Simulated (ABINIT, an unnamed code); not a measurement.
# Quasiparticle gap of AlP (F-43m) in ABINIT, part 3 of 3

How does a plane-wave GW calculation on AlP (F-43m) run from the first input to the gap?

ABINIT 10.8.3; PBE and many-body steps on it, plane waves. Known limits of the many-body steps: not at the basis limit.

So far. Step 4 (Empty states on the mesh, 6×6×6 mesh, 756 bands): On this mesh the gap is 1.587 eV. Step 5 (Screening, 6×6×6 mesh, 748 bands, screening to 435.4 eV): Local fields lower ε∞ by 13 %.

**6. Self-energy, 6×6×6 mesh, 748 bands, screening to 435.4 eV**

The self-energy is evaluated for the states that the input lists, and the levels follow from it, in one-shot runs by the linearised quasiparticle equation.

This step: G0W0 on PBE, plane waves, norm-conserving pseudopotentials.

File run.abi:

```
acell 3*1.0 Angstrom
rprim 
  -0.000000000000 2.736483713000 2.736483713000
  2.736483713000 -0.000000000000 2.736483713000
  2.736483713000 2.736483713000 -0.000000000000
ntypat 2
znucl 13 15
natom 2
typat 1 2
xred 
  0.000000000000 0.000000000000 0.000000000000
  0.750000000000 0.750000000000 0.750000000000
pp_dirpath "pseudos"
pseudos "Al.upf, P.upf"
ecut 18
ngkpt 6 6 6
nshiftk 1
shiftk 0 0 0
kptopt 1
chksymbreak 0
istwfk *1
occopt 1
irdwfk 1
optdriver 4
nband 748
gwcalctyp 0
ecutsigx 18
symsigma 1
nkptgw 2
kptgw 
  0.0000000000 0.0000000000 0.0000000000
  0.5000000000 0.5000000000 0.0000000000
bdgw 
  2 8
  3 6
ecuteps 16
irdscr 1
ppmodel 1
indata_prefix "in"
outdata_prefix "out"
tmpdata_prefix "tmp"
```

Command:

```sh
OMP_NUM_THREADS=1 mpirun -n 8 abinit run.abi > log
```

Numbers of over 12 decimals in the logs are rounded to 6 here.

What it wrote:

```text
.Version 10.8.3 of ABINIT. v10.8.2 released Aug 2026.

 Symmetries : space group F-4 3 m (#216); Bravais cF (face-center cubic)
[... echo of the input left out ...]
== DATASET  1 ==================================================================
-   mpi_nproc: 8, omp_nthreads: 1 (-1 if OMP is not activated)

--- !DatasetInfo
iteration_state: {dtset: 1, }
dimensions: {natom: 2, nkpt: 16, mband: 748, nsppol: 1, nspinor: 1, nspden: 1, mpw: 1018, }
cutoff_energies: {ecut:  18.0, pawecutdg:  -1.0, }
electrons: {nelect:   8.00000000E+00, charge:   0.00000000E+00, occopt:   1.00000000E+00, tsmear:   1.00000000E-02, }

 SIGMA: Calculation of the GW corrections

 Based on a program developped by R.W. Godby, V. Olevano, G. Onida, and L. Reining.
 Incorporated in ABINIT by V. Olevano, G.-M. Rignanese, and M. Torrent.
.Using double precision arithmetic ; gwpc =  8

[... cell and pseudopotentials left out ...]
--------------------------------------------------------------------------------

 ==== K-mesh for the wavefunctions ====
 Number of points in the irreducible wedge :    16
[... list of points left out ...]
 Together with 24 symmetry operations and time-reversal symmetry
 yields   216 points in the full Brillouin Zone.

 ==== Q-mesh for screening function ====
 Number of points in the irreducible wedge :    16
[... list of points left out ...]
 Together with 24 symmetry operations and time-reversal symmetry
 yields   216 points in the full Brillouin Zone.

 vcoul_init : cutoff-mode = AUXILIARY_FUNCTION
 q-points for optical limit:   1
     1)      0.000010    0.000020    0.000030
 setmesh: FFT mesh size selected  =    27x   27x   27
          total number of points  =        19683

 Number of electrons calculated from density =    8.0000; Expected =    8.0000
 average of density, n =  0.028926
 r_s =    2.0209
 omega_plasma =   16.4058 [eV]

 === KS Band Gaps ===
  >>>> For spin  1
   Minimum direct gap =   3.2230 [eV], located at k-point      :   0.0000  0.0000  0.0000
   Fundamental gap    =   1.5875 [eV], Top of valence bands at :   0.0000  0.0000  0.0000
                                       Bottom of conduction at :   0.5000  0.5000  0.0000
 SIGMA fundamental parameters:
 PLASMON POLE MODEL  1
 number of plane-waves for SigmaX                  965
 number of plane-waves for SigmaC and W            869
 number of plane-waves for wavefunctions           965
 number of bands                                   748
 number of independent spin polarizations            1
 number of spinorial components                      1
 number of k-points in IBZ                          16
 number of q-points in IBZ                          16
 number of symmetry operations                      24
 number of k-points in BZ                          216
 number of q-points in BZ                          216
 number of frequencies for dSigma/dE                 9
 frequency step for dSigma/dE [eV]                0.25
 number of omega for Sigma on real axis              0
 max omega for Sigma on real axis  [eV]           0.00
 zcut for avoiding poles [eV]                     0.10

 EPSILON^-1 parameters (SCR file):
 dimension of the eps^-1 matrix on file            869
 dimension of the eps^-1 matrix used               869
 number of plane-waves for wavefunctions           965
 number of bands                                   748
 number of q-points in IBZ                          16
 number of frequencies                               2
 number of real frequencies                          1
 number of imag frequencies                          1

 matrix elements of self-energy operator (all in [eV])

 Perturbative Calculation

--- !SelfEnergy_ee
iteration_state: {dtset: 1, }
kpoint     : [   0.000,    0.000,    0.000, ]
spin       : 1
KS_gap     :    3.223
QP_gap     :    4.140
Delta_QP_KS:    0.917
data: !SigmaeeData |
     Band     E0 <VxcDFT>   SigX SigC(E0)      Z dSigC/dE  Sig(E)    E-E0       E
        2   3.774 -11.875 -14.037   1.015   0.764  -0.309 -12.751  -0.877   2.898
        3   3.774 -11.875 -14.037   1.015   0.764  -0.309 -12.751  -0.877   2.898
        4   3.774 -11.875 -14.037   1.015   0.764  -0.309 -12.751  -0.877   2.898
        5   6.997 -10.060  -5.680  -4.329   0.778  -0.285 -10.020   0.040   7.037
        6   8.322  -9.522  -4.977  -4.378   0.775  -0.290  -9.393   0.130   8.452
        7   8.322  -9.522  -4.977  -4.378   0.775  -0.290  -9.393   0.130   8.452
        8   8.322  -9.522  -4.977  -4.378   0.775  -0.290  -9.393   0.130   8.452

--- !SelfEnergy_ee
iteration_state: {dtset: 1, }
kpoint     : [   0.500,    0.500,    0.000, ]
spin       : 1
KS_gap     :    3.678
QP_gap     :    4.613
Delta_QP_KS:    0.935
data: !SigmaeeData |
     Band     E0 <VxcDFT>   SigX SigC(E0)      Z dSigC/dE  Sig(E)    E-E0       E
        3   1.684 -10.943 -13.997   1.786   0.753  -0.328 -11.898  -0.955   0.728
        4   1.684 -10.943 -13.997   1.786   0.753  -0.328 -11.898  -0.955   0.728
        5   5.362  -8.272  -4.607  -3.691   0.793  -0.261  -8.293  -0.021   5.341
        6   6.246  -8.990  -5.063  -3.813   0.789  -0.267  -8.901   0.089   6.335

== END DATASET(S) ==============================================================
================================================================================

 -outvars: echo values of variables after computation  --------
           etotal      0.0000000000E+00
            nband         748
             nkpt          16
          spgroup         216
 [... the other variables as echoed above ...]

 Calculation completed.
```

This step gave:

- G0W0 gap on the points computed: 2.443 eV
- starting gap on the mesh: 1.587 eV
- k of the valence top: 0, 0, 0
- k of the conduction bottom: 0.5, 0.5, 0
- Z at the valence top: 0.764
- Z at the conduction bottom: 0.793
- least direct G0W0 gap on the computed points: 4.139 eV

The gap on the mesh goes from 1.59 eV to 2.44 eV, a correction of +0.86 eV.

Limits: finite bands, cutoff and mesh. v1 is the top filled band, c1 the lowest empty one. Levels before and after the correction, in eV, zero at the valence-band top of each column:

|  | conduction bottom | valence top |
| --- | --- | --- |
| Kohn-Sham | 1.59 | 0.00 |
| G0W0 | 2.44 | 0.00 |

|  | level | energy (eV) |
| --- | --- | --- |
| Kohn-Sham | Γ v3-v1 | 0.000 |
| Kohn-Sham | Γ c1 | 3.223 |
| Kohn-Sham | Γ c2-c4 | 4.548 |
| Kohn-Sham | (0.5 0.5 0) v2-v1 | -2.091 |
| Kohn-Sham | (0.5 0.5 0) c1 | 1.587 |
| Kohn-Sham | (0.5 0.5 0) c2 | 2.472 |
| G0W0 | Γ v3-v1 | 0.000 |
| G0W0 | Γ c1 | 4.139 |
| G0W0 | Γ c2-c4 | 5.554 |
| G0W0 | (0.5 0.5 0) v2-v1 | -2.170 |
| G0W0 | (0.5 0.5 0) c1 | 2.443 |
| G0W0 | (0.5 0.5 0) c2 | 3.437 |

**8. Outcome**

```yaml
pbe_gap: 1.59 eV, indirect
g0w0_gap_on_the_mesh: 2.44 eV
gw_settings: 6×6×6 mesh, 748 bands, screening to 435.4 eV, Godby-Needs plasmon pole
known_limits: not at the basis limit
```

What this shows: G0W0 moves the gap on the mesh from 1.59 eV to 2.44 eV (+0.86 eV), with Z of 0.76 and 0.79 at the edges. Local fields lower the RPA ε∞ on this mesh from 9.59 to 8.33. Only 2 of the mesh's irreducible points were corrected, so a valley elsewhere could overtake. The dearest step here is «screening». Bands and cutoff are finite, so the gap is not at the basis limit. The miss can reach some tenths of an eV and take either sign; the mesh is an error of its own. In the G0W0 run levels were corrected at 2 k points alone, so a gap called «on the mesh» is the least over those, and an edge elsewhere would be missed.

[Paths, hosts, dates, memory and timing lines, banners, echoed tables and standing remarks are left out of the program output.]

[Logs are printed without paths, hosts, clocks, repeated set-up lines and the standing remarks that a program may print on its own settings, such as how far it seeks lower states.]

[Runs of the session that timed out or met a known fault of the program may be left out.]

[Hosts, paths, dates, database ids (printed as entryN), source tags and the programs' standing remarks are cut or masked in the printed files.]

[G0W0 gaps are taken among the corrected bands and points alone; a level outside them can change the order at an edge.]

[Where the unnamed code stands beside ABINIT at settings called matched, ABINIT's density can come from a denser mesh and the files from another edition; pairs whose starting gaps differed by over 0.03 eV were left out, so agreement reads better than it is.]
